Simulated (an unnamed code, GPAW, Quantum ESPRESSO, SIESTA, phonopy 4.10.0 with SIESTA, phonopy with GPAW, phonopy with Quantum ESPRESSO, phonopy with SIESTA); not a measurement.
# GaN (P6_3mc): zone-centre modes from displaced atoms, part 2 of 2

Wanted: relaxed cell and Γ modes of GaN (P6_3mc), from more than one program.

Quantum ESPRESSO 7.5; DFT LDA, scalar-relativistic, plane waves, JTH PAW pseudopotentials (first level; the others are named where they enter).

So far, highest optical zone-centre mode (no LO-TO term) (cm⁻¹): step 5 (from forces to phonons, Quantum ESPRESSO LDA (own cell)) 700; step 8 (force constants by phonopy, GPAW LDA (own cell)) 724.

The database entry behind the starting cell differs from later determinations by our own check (about 0.3 % short, ideal inner coordinate), so it need not match the best structure at ambient conditions.

## (11) Forces on displaced atoms, SIESTA LDA DZP (own cell)

Input file forces.py:

```python
import os
import numpy as np
from ase.io import read, write
from ase.units import Rydberg
from ase.calculators.siesta import Siesta
from ase.calculators.siesta.parameters import Species
from glob import glob

def calculator(label):
    return Siesta(label='siesta', directory=label, command='mpirun -n 4 siesta < PREFIX.fdf > PREFIX.out', xc='PW92', basis_set='DZP',
                  energy_shift=0.005 * Rydberg, mesh_cutoff=800 * Rydberg, spin='non-polarized', pseudo_path=os.path.abspath('pseudo'), symlink_pseudos=True,
                  species=[Species(symbol=e, basis_set='DZP', pseudopotential=e + '.psml') for e in ['Ga', 'N']],
                  fdf_arguments={'kgrid.MonkhorstPack': ['9 0 0 0.0', '0 9 0 0.0', '0 0 6 0.0'], 'SCF.DM.Tolerance': 1e-6, 'MaxSCFIterations': 200, 'SCF.MustConverge': True,
                                 'ElectronicTemperature': '0.01 eV', 'SCF.Mixer.Weight': 0.2, 'SCF.Mixer.History': 8, 'Diag.ParallelOverK': True,
                                 'Grid.CellSampling': ['0.5 0.5 0.0', '0.5 0.0 0.5', '0.0 0.5 0.5']})

forces = []
for name in sorted(glob('POSCAR-*')):
    atoms = read(name, format='vasp')
    atoms.calc = calculator(name.replace('POSCAR', 'disp'))
    forces.append(atoms.get_forces())
    print(name, 'energy', round(atoms.get_potential_energy(), 6), 'eV  largest force', round(float(abs(forces[-1]).max()), 5), 'eV/A', flush=True)
np.save('forces.npy', np.array(forces))
```

Input file POSCAR:

```
Ga N 
 1.0000000000000000
     3.1676215065969378    0.0000000000000000    0.0000000000000000
    -1.5838107782984689    2.7432406798531281    0.0000000000000000
     0.0000000000000000    0.0000000000000000    5.1650745999999996
 Ga  N  
   2   2
Direct
  0.3333333333333333  0.6666666666666666 -0.0007022000000000
  0.6666666666666665  0.3333333333333333  0.4992978000000001
  0.3333333333333333  0.6666666666666666  0.3757335000000000
  0.6666666666666665  0.3333333333333333  0.8757335000000001
```

Input file displace.py:

```python
import phonopy
from phonopy.interface.calculator import read_crystal_structure, write_supercells_with_displacements

cell, info = read_crystal_structure('POSCAR', interface_mode='vasp')
ph = phonopy.Phonopy(cell, supercell_matrix=[1, 1, 1], primitive_matrix='P')
ph.generate_displacements(distance=0.02)
write_supercells_with_displacements('vasp', ph.supercell, ph.supercells_with_displacements)
ph.save('phonopy_disp.yaml')
print(len(ph.supercells_with_displacements), 'displaced supercells of', len(ph.supercell), 'atoms')
```

On the command line:

```
python displace.py
python forces.py
```

Worked out from the results:

```
net force left over, by displaced cell : 6.90e-4, 5.70e-4, 0.00153, 0.00114 eV/Å
```

The largest force components lie between 0.31 and 0.38 eV/Å.

## (12) From forces to phonons, SIESTA LDA DZP (own cell)

Input file phonons.py:

```python
import numpy as np
import phonopy

ph = phonopy.load('phonopy_disp.yaml', produce_fc=False, is_nac=False)
f = np.load('forces.npy')
ph.forces = f - f.mean(axis=1, keepdims=True)
ph.produce_force_constants()
ph.symmetrize_force_constants()
ph.run_qpoints([[0, 0, 0]])
print('THz', np.round(ph.qpoints.frequencies[0], 3))
ph.set_irreps([0, 0, 0], degeneracy_tolerance=0.05)
ph.show_irreps()
```

On the command line:

```
python phonons.py
```

Numbers from this step:

| Quantity | Value |
| --- | --- |
| highest optical zone-centre mode (no LO-TO term) | 695.2 cm⁻¹ |
| lowest optical zone-centre mode | 135.5 cm⁻¹ |

No LO-TO term; unit eigenvectors of the mass-weighted matrix. Modes at Γ, with each element's share of the kinetic energy:

| mode | frequency (cm⁻¹) | Ga % | N % |
| --- | --- | --- | --- |
| 1 | 0.0 | 83 | 17 |
| 2 | 0.0 | 83 | 17 |
| 3 | 0.0 | 83 | 17 |
| 4 | 135.5 | 87 | 13 |
| 5 | 135.5 | 87 | 13 |
| 6 | 341.2 | 100 | 0 |
| 7 | 547.5 | 17 | 83 |
| 8 | 569.9 | 17 | 83 |
| 9 | 569.9 | 17 | 83 |
| 10 | 576.9 | 13 | 87 |
| 11 | 576.9 | 13 | 87 |
| 12 | 695.2 | 0 | 100 |

The highest optical mode goes from 700 cm⁻¹ in the first level to 695 cm⁻¹, in a cell 1.5 % larger, which alone would push it that way.

## (13) The two compared: Quantum ESPRESSO LDA JTH PAW 50 (own cell) and SIESTA LDA DZP (own cell)

Modes are paired by rank here, not by symmetry.

Numbers from this step:

- root-mean-square difference: 6.49 cm⁻¹
- largest difference: 8.94 cm⁻¹

Mode numbers are those of the first run; the acoustic modes at Γ are left out. Frequencies side by side, by row:

| q (reciprocal lattice) | mode | Quantum ESPRESSO LDA JTH PAW 50 (own cell) (cm⁻¹) | SIESTA LDA DZP (own cell) (cm⁻¹) |
| --- | --- | --- | --- |
| 0 0 0 | 4 | 139.5 | 135.5 |
| 0 0 0 | 5 | 139.5 | 135.5 |
| 0 0 0 | 6 | 336.8 | 341.2 |
| 0 0 0 | 7 | 539.2 | 547.5 |
| 0 0 0 | 8 | 561 | 569.9 |
| 0 0 0 | 9 | 561 | 569.9 |
| 0 0 0 | 10 | 570.6 | 576.9 |
| 0 0 0 | 11 | 570.6 | 576.9 |
| 0 0 0 | 12 | 699.6 | 695.2 |

The largest difference on the solved modes is 8.9 cm⁻¹, 1.3 % of the first level's highest frequency, between 561 and 570 cm⁻¹ as paired by rank.

## (14) The ladder

Results are set side by side.

Optical modes at the zone centre, no LO-TO term. Levels:

| level | volume (Å³/atom) | highest (cm⁻¹) | median (cm⁻¹) | lowest optical (cm⁻¹) | imaginary modes |
| --- | --- | --- | --- | --- | --- |
| Quantum ESPRESSO LDA JTH PAW 50 (own cell) | 11.05 | 699.6 | 561 | 139.5 | 0 |
| GPAW LDA 650 (own cell) | 11.5 | 724 | 601 | 136.8 | 0 |
| SIESTA LDA DZP (own cell) | 11.22 | 695.2 | 569.9 | 135.5 | 0 |

The highest mode spans 695.2 to 724.0 cm⁻¹ over the rows.

## (15) Results

```json
{
  "space group after relaxation": "P6_3mc",
  "highest and lowest optical mode, Quantum ESPRESSO LDA JTH PAW 50 (own cell)": "700 and 140 cm⁻¹",
  "highest and lowest optical mode, GPAW LDA 650 (own cell)": "724 and 137 cm⁻¹",
  "highest and lowest optical mode, SIESTA LDA DZP (own cell)": "695 and 136 cm⁻¹",
  "highest optical zone-centre mode (no LO-TO term) (first level)": "699.6 cm⁻¹"
}
```

In words: With Quantum ESPRESSO LDA the optical modes of GaN at the zone centre run from 139 to 700 cm⁻¹, so it is stable at Γ. Without the LO-TO term the highest polar mode is the transverse one. Each in its own relaxed cell, SIESTA LDA DZP misses Quantum ESPRESSO LDA JTH PAW 50 by 0.93 %, and GPAW LDA 650, the farthest, misses it by 4.3 % of its highest frequency (root mean square). GPAW LDA 650 (own cell) and SIESTA LDA DZP (own cell) stand 3.6 % apart by the same measure. Where modes are paired by rank, a crossing of modes can hide larger changes than these shares show. No row of the table has an imaginary mode at the zone centre; other wavevectors were not solved. No LO-TO term was added to the displaced-cell results, so polar modes near Γ lack their splitting. These are harmonic frequencies at zero temperature: anharmonic shifts and linewidths and thermal expansion are left out. The unnamed code's run uses PAW files made for PBE under another functional.

[Host names and launcher messages were left out of these logs when they were recorded.]

[Logs are printed without paths, hosts, clocks, repeated set-up lines and the standing remarks that a program may print on its own settings, such as how far it seeks lower states.]

[Hosts, paths, dates, database ids (printed as entryN), source tags and the programs' standing remarks are cut or masked in the printed files.]
